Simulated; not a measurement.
# Charge state +1 of Au_Zn in ZnS (F-43m)

Aim: the structure, spin and electronic states of Au_Zn in ZnS (F-43m) with charge +1. The model is a cell of 54 host atoms with 1 Zn taken out and 1 Au put in.

Calculated with an electronic-structure code; plane-wave PAW DFT, r2SCAN; relaxation and single points of a defect supercell at fixed charge in a uniform background.

Report form: the programs' logs are mostly left out.

### Step 1. The starting structure

The cell holds 54 atoms: 26 Zn, 27 S and 1 Au. Cell: a = 11.435 Å, b = 11.435 Å, c = 11.435 Å, α = 60.0°, β = 60.0°, γ = 60.0°. It derives from ZnS (space group F-43m). Nearest the centre at fractional (0.667, 0.333, 0.667): Au47 at 0.00 Å, S22 at 2.33 Å, S40 at 2.33 Å, S24 at 2.33 Å, S28 at 2.33 Å, Zn43 at 3.81 Å, Zn35 at 3.81 Å, Zn11 at 3.81 Å. The cell carries charge +1.

Coordinates:

```xyz
54
Lattice="0.0000 8.0855 8.0855 8.0855 0.0000 8.0855 8.0855 8.0855 0.0000" Properties=species:S:1:pos:R:3 pbc="T T T"
Zn    0.0000    0.0000    0.0000
S     4.0427    4.0427    4.0427
Zn    2.6952    2.6952    0.0000
S     6.7379    6.7379    4.0427
Zn    5.3903    5.3903    0.0000
S     9.4331    9.4331    4.0427
Zn    2.6952    0.0000    2.6952
S     6.7379    4.0427    6.7379
Zn    5.3903    2.6952    2.6952
S     9.4331    6.7379    6.7379
Zn    8.0855    5.3903    2.6952
S    12.1282    9.4331    6.7379
Zn    5.3903    0.0000    5.3903
S     9.4331    4.0427    9.4331
Zn    8.0855    2.6952    5.3903
S    12.1282    6.7379    9.4331
Zn   10.7806    5.3903    5.3903
S    14.8234    9.4331    9.4331
Zn    0.0000    2.6952    2.6952
S     4.0427    6.7379    6.7379
Zn    2.6952    5.3903    2.6952
S     6.7379    9.4331    6.7379
Zn    5.3903    8.0855    2.6952
S     9.4331   12.1282    6.7379
Zn    2.6952    2.6952    5.3903
S     6.7379    6.7379    9.4331
Zn    5.3903    5.3903    5.3903
S     9.4331    9.4331    9.4331
Zn    8.0855    8.0855    5.3903
S    12.1282   12.1282    9.4331
Zn    5.3903    2.6952    8.0855
S     9.4331    6.7379   12.1282
Zn    8.0855    5.3903    8.0855
S    12.1282    9.4331   12.1282
Zn   10.7806    8.0855    8.0855
S    14.8234   12.1282   12.1282
Zn    0.0000    5.3903    5.3903
S     4.0427    9.4331    9.4331
Zn    2.6952    8.0855    5.3903
S     6.7379   12.1282    9.4331
Zn    5.3903   10.7806    5.3903
S     9.4331   14.8234    9.4331
Zn    2.6952    5.3903    8.0855
S     6.7379    9.4331   12.1282
Zn    5.3903    8.0855    8.0855
S     9.4331   12.1282   12.1282
Au    8.0855   10.7806    8.0855
S    12.1282   14.8234   12.1282
Zn    5.3903    5.3903   10.7806
S     9.4331    9.4331   14.8234
Zn    8.0855    8.0855   10.7806
S    12.1282   12.1282   14.8234
Zn   10.7806   10.7806   10.7806
S    14.8234   14.8234   14.8234
```

Known beforehand: the electronic dielectric constant, 6.09, and the static one, 9.21, computed on the host (DFPT, PBEsol, on the r2SCAN cell), and a cell off the functional's own equilibrium shifts the ionic part.

The cell's shortest repeat is 11.4 Å.

### Step 2. Relaxation, r2SCAN

Random displacements of about 0.05 Å break the site symmetry at the start, so that the relaxation can reach a distorted minimum if there is one. Forces are taken at one point at (¼, ¼, ¼). The cell holds 1 electron fewer than the neutral one, with a uniform background that keeps it neutral on the whole.

qp1.relax/input.yaml reads:

```yaml
crystal:
  lattice:
    - [0.0, 2.69516123, 2.69516123]
    - [2.69516123, 0.0, 2.69516123]
    - [2.69516123, 2.69516123, 0.0]
  atoms:
    - { symbol: Zn, position: [0.0, 0.0, 0.0] }
    - { symbol: S, position: [0.75, 0.75, 0.75] }
  supercell: [3, 3, 3]
  defects: [{ substitution: { at: 46, symbol: Au } }]
total_charge: 1
basis:
  ecutwfc: 500
  xc_grid: 2
hamiltonian:
  xc: r2scan
  pseudopotentials: { kind: paw, paw: { folder: soft_1 } }
kpoints:
  mp_grid: { grid: [1, 1, 1], shift: [0.25, 0.25, 0.25] }
scf:
  occupations: { method: fixed }
  max_iter: 60
output:
  forces: true
  charged_corrections: { epsilon: 6.09, static_epsilon: 9.21 }
relax:
  f_tol: 0.02
  max_steps: 80
  random_displacement: { amplitude: 0.05, seed: 2530 }
checkpoint:
  write: "../qp1.relax.run"
  compress: false
  write_wavefunctions: true
  write_every: 100000
```

On the command line:

```sh
$ dft run input.yaml --threads 4 --pin off --max-ram 15073MiB --backend cpu --events-out ev --progress --plain --runs-dir out
```

It took 1.8 min on 4 threads of Arm Neoverse V1, shared host; peak memory 2.6 GiB.

Residual by cycle:

cycle, log10 residual and a bar from the least value:
```
        1        2.5 ##############################
        6        0.0 #########
       12       -0.5 #####
       17       -0.9 #
       22       -0.9 #
       28       -1.0 
       33       -0.8 ##
       39       -0.7 ###
       44       -0.4 ######
       49       -0.7 ###
       55       -0.6 ####
       60       -1.0
```

The run stopped without converging, so none of its numbers is a property of the system.

After 60 cycles the residual stands at 0.11, against 0.18 at cycle 31 and a least value of 0.093. The cap of 60 cycles in the input ended the loop.

The program's message: “Error: did not converge after 60 iterations: dr2 = 1.06e-1 (threshold 1.00e-5), under the density mixer `msr1`, which `scf.mixing.algorithm: auto` chose by the deck's other keys (type `scf.mixing.algo …”

### Step 3. Relaxing the atoms

Run again with a Fermi–Dirac width of 0.01 eV in place of fixed occupations.

qp1.relax_smeared/input.yaml, as its differences from qp1.relax/input.yaml of step 2:

```diff
@@ -20,3 +20,3 @@
 scf:
-  occupations: { method: fixed }
+  occupations: { method: fermi_dirac, width: 0.01 }
   max_iter: 60
@@ -30,3 +30,3 @@
 checkpoint:
-  write: "../qp1.relax.run"
+  write: "../qp1.relax_smeared.run"
   compress: false
```

It took 6.3 min on 4 threads; peak memory 2.9 GiB.

Relaxation path:

```
step  energy less that of the first step (eV)  largest force component (eV/Å)
   1                                   0.0000                          1.3728
   2                                  -0.5383                          0.5649
   3                                  -0.6252                          0.5028
   4                                  -0.6979                          0.1173
   5                                  -0.7059                          0.0297
   6                                  -0.7063                          0.0138
```

The atoms that moved most (Å, from the sites as typed, ahead of the random displacement, the mean shift of all atoms taken out):

| atom | dx | dy | dz | length |
| --- | --- | --- | --- | --- |
| S22 | -0.095 | -0.099 | -0.094 | 0.166 |
| Au47 | -0.055 | -0.050 | -0.058 | 0.094 |
| S24 | 0.064 | 0.066 | -0.016 | 0.093 |
| S40 | -0.018 | 0.066 | 0.060 | 0.091 |
| S28 | 0.061 | -0.020 | 0.058 | 0.087 |
| Zn45 | -0.033 | -0.035 | 0.005 | 0.048 |
| Zn29 | 0.003 | -0.036 | -0.031 | 0.047 |
| Zn41 | -0.031 | 0.000 | -0.030 | 0.043 |

The largest force component ends at 0.0138 eV/Å, within the tolerance of 0.02 eV/Å. The energy fell by 0.71 eV, counted from the randomly displaced start.

Neighbours of Au47 at the end:

```
atom  distance (Å)
 S22         2.406
 S24         2.448
 S40         2.451
 S28         2.454
Zn41         3.775
Zn29         3.783
Zn45         3.786
Zn37         3.812
Zn25         3.815
 Zn5         3.817
 Zn9         3.818
Zn35         3.824
Zn51         3.824
```

### Step 4. Single point on the relaxed structure

Defect states can disperse in a cell of this size, so the energy is taken again at a 2×2×2 shifted mesh, on the relaxed structure. This run also reports how far each state near the gap is spread.

The sampling is now a 2×2×2 shifted mesh.

qp1.point/input.yaml reads:

```yaml
crystal:
  checkpoint: "../qp1.relax_smeared.run"
  host: checkpoint
total_charge: 1
basis:
  ecutwfc: 500
  xc_grid: 2
hamiltonian:
  xc: r2scan
  pseudopotentials: { kind: paw, paw: { folder: soft_1 } }
kpoints:
  mp_grid: { grid: [2, 2, 2], shift: [0.5, 0.5, 0.5] }
scf:
  occupations: { method: fermi_dirac, width: 0.01 }
  max_iter: 60
output:
  forces: true
  eigenvalues: true
  charged_corrections:
    epsilon: 6.09
    static_epsilon: 9.21
    defect_position: [0.666667, 0.333333, 0.666667]
  eigenstates: { localisation: true }
  populations: true
  band_densities: [{ bands: [v1, v1] }, { bands: [c1, c1] }]
  write_density: true
  write_potential: true
  volumetric_format: npy
checkpoint:
  read: "../qp1.relax_smeared.run"
  write: "../qp1.point.run"
  compress: false
  write_wavefunctions: false
  write_every: 100000
```

Wall time 5 min (4 threads); peak memory 7.2 GiB; 18 min of CPU time.

Under r2SCAN at a 2×2×2 shifted mesh the largest force component on this structure is 0.07 eV/Å.

States next to the filling edge at the first k-point, on the run's own zero (eigenstates.tsv). The participation number counts the atoms that a state is spread over, of 54; bands count from 0.

| spin | band | energy (eV) | occupation | participation | largest share on | share |
| --- | --- | --- | --- | --- | --- | --- |
| both | 239 | 5.127 | 2.00 | 33.6 | S14 | 0.06 |
| both | 240 | 5.220 | 2.00 | 36.0 | S22 | 0.06 |
| both | 241 | 5.221 | 2.00 | 36.0 | S22 | 0.06 |
| both | 242 | 5.493 | 2.00 | 30.0 | Au47 | 0.07 |
| both | 243 | 5.494 | 2.00 | 29.9 | Au47 | 0.07 |
| both | 244 | 5.659 | 2.00 | 7.4 | Au47 | 0.26 |
| both | 245 | 5.953 | 0.00 | 12.5 | Au47 | 0.18 |
| both | 246 | 5.956 | 0.00 | 12.5 | Au47 | 0.18 |
| both | 247 | 8.901 | 0.00 | 52.8 | Au47 | 0.03 |
| both | 248 | 9.663 | 0.00 | 52.0 | Zn1 | 0.03 |
| both | 249 | 9.801 | 0.00 | 51.6 | Zn41 | 0.03 |

Valence electrons by atom (Löwdin), nearest atoms first, with the excess over far atoms of the same element, which can also hold differences between inequivalent host sites (the log counts sites from 0):

```
atom  distance from the centre (Å)  electrons  excess
Au47                          0.09     18.310       -
 S40                          2.42      6.907  -0.199
 S28                          2.42      6.908  -0.198
 S24                          2.42      6.906  -0.200
 S22                          2.50      6.985  -0.121
 Zn9                          3.81     10.668  -0.002
Zn37                          3.81     10.668  -0.002
Zn25                          3.82     10.668  -0.002
```

Electrostatic potential energy in the ac plane at fractional y = 0.333, through the centre, with atoms of Zn and Au within 0.45 Å of it. With pseudopotentials it is smooth inside the atoms' cores, unlike the true potential.

Ten even steps from '0' (-58 eV) to '9' (10 eV), each cell a mean:
```
01489999851026999998410379999972
55689877887557998778865579877898
99999876789999998768999999986689
99999998889999999888999999998789
99999999999999999999999999999999
89999999878999999987789999999877
37999998522589999964346899999732
02699999510048999973222589999730
01489999841026999986322379999973
65689878886557998888743479987888
99999876799999998778998889987689
99999988889999999888999999998789
99999999999999999999999999999999
99999999878999999998889999999888
47999998632589999985336999999732
02799999610048999984001589999730
01489999851026999997300379999862
54689877887557998788854579877887
99999876789999998768998899976789
99999988889999999878999999998889
99999999999999999999999999999999
89999999878999999998789999999877
37999998532589999985225899999732
02699999610048999985001589999730
```
Columns run along a (11.4 Å; values clipped at the 3rd and 97th percentile), rows up along c (11.4 Å). Atoms in or near the plane, at fractional coordinates: Zn at (0.00, 0.00), Zn at (0.00, 0.33), Zn at (0.00, 0.67), Zn at (0.33, 0.00), Zn at (0.33, 0.33), Zn at (0.33, 0.67), Zn at (0.67, 0.00), Zn at (0.67, 0.33), Au at (0.66, 0.66).

Valence density in the ac plane at fractional y = 0.333, through the centre, with atoms of Zn and Au within 0.45 Å of it. It is the smooth field of the valence electrons, not physical close to the nuclei.

Ten steps, logarithmic in the rise over the least value, from '_' (0 e/Å³) to '@' (29 e/Å³), each cell a mean:
```
%%##--............--##%%**::..........::==%%%%++::..........::++
----::....::::::::..::----::....::::::::..::--::....::::::::..::
..______..::::::::::....______..::::::::....______....::::::::..
__________....::::::..__________....::::..____________..::::::..
______________........____________..........____________........
..____________....::..____________..::----::..____________..::::
++::__________..::++++--..________..--++**++==..__________::==**
@@**::..______..--##@@%%==..______..--**##%%##==::________..==%%
%%##--............==%%%%++::........::==**####**--..........::++
----::....::::::::..::----::....::::::::--++++++--....::::::....
..______..::::::::......____....::::::::....::::......::::::::..
__________....::::::..__________..::::::..____________..::::::..
______________........____________........______________........
..____________....::..______________........______________......
==::__________..::==++--..__________..--++++::____________::==++
@@**::________..::**@@%%==..________..--##@@##--..________::++@@
%%##--............--##%%**::..........::++%%%%==::..........::**
----::....::::::::..::----::....::::::....--==--....::::::::..::
....____..::::::::........__....::::::::..............::::::::..
__________....::::::..__________..::::::....__________..::::::..
______________........____________..........____________........
..____________....::..______________....::..______________..::..
++::__________..::++++--..__________..--++++--..__________::==**
@@**::..______..::**@@%%==..________..--##@@%%--..________..++%%
```
Columns run along a (11.4 Å), rows up along c (11.4 Å). Atoms in or near the plane, at fractional coordinates: Zn at (0.00, 0.00), Zn at (0.00, 0.33), Zn at (0.00, 0.67), Zn at (0.33, 0.00), Zn at (0.33, 0.33), Zn at (0.33, 0.67), Zn at (0.67, 0.00), Zn at (0.67, 0.33), Au at (0.66, 0.66).

From the caveats of place-levels on the r2SCAN run of this state at a 2×2×2 shifted mesh, each cut to its opening words:

- charge +1: it parts from the run at its places by a charge that spreads by about 1.8 Å along one vector (1.6 Å or more is wide), by the spins about the atoms, where the [...]
- charge +1: its alignment with the host at atomic sites is doubtful: the mean over the far sites moves by -0.0909 eV from their farther parts to their nearer, more than [...]

### Step 5. What came out

| Property | Result |
| --- | --- |
| charge | +1 |
| total moment | none, the run has no spin polarisation |
| energy gained in the first finished relaxation of this state as set up | 0.71 eV, from the randomly displaced start |
| largest displacement from the ideal sites | 0.17 Å |
| neighbours of Au47 | S 2.41, S 2.45, S 2.45, S 2.45, Zn 3.78, Zn 3.78, Zn 3.79, Zn 3.81, Zn 3.81, Zn 3.82, Zn 3.82, Zn 3.82, Zn 3.82 Å |
| move of Au47 off its site | 0.09 Å |
| states at the filling edge | filled in part |

At charge +1 the cell relaxes by 0.71 eV from its start (a figure that depends in part on that start) in its first finished relaxation; after the last one (r2SCAN) atoms stand up to 0.17 Å from the ideal sites. place-levels (r2SCAN) holds charge +1 at 0 μB (lowest) and 2 μB (0.02 eV over the lowest), and puts (+1/0) at 0.06 eV above the valence top, with a gap of 2.70 eV. The energy fell by 0.706 eV from the randomly displaced start; against the sites as typed, S22 ends farthest off, by 0.17 Å, once the mean shift is taken out. Against a neutral run at the same places, place-levels reads the difference in charge as wide (1.78 Å where it is widest against the cell, wide from 1.62 Å); the carrier so read can be that of either run. Under r2SCAN at a 2×2×2 shifted mesh, some levels at the filling edge are filled in part, under a smearing of 0.01 eV. Fixed occupations did not converge here, and a width of 0.01 eV did. Keep in mind: r2SCAN makes the gap too small and tends to spread out bound carriers; spin–orbit coupling, which can matter with heavy atoms, is left out.

[Logs are printed without paths, hosts, clocks, repeated set-up lines and the standing remarks that a program may print on its own settings, such as how far it seeks lower states.]

[Hosts, paths, dates, database ids (printed as entryN), source tags and the programs' standing remarks are cut or masked in the printed files.]

[A defect's name tells the site on which it was built; relaxed atoms can leave that site.]

[For some hosts the program warned that the k-mesh of the response run may be too coarse for force constants and the static dielectric constant; such warnings are not shown here.]
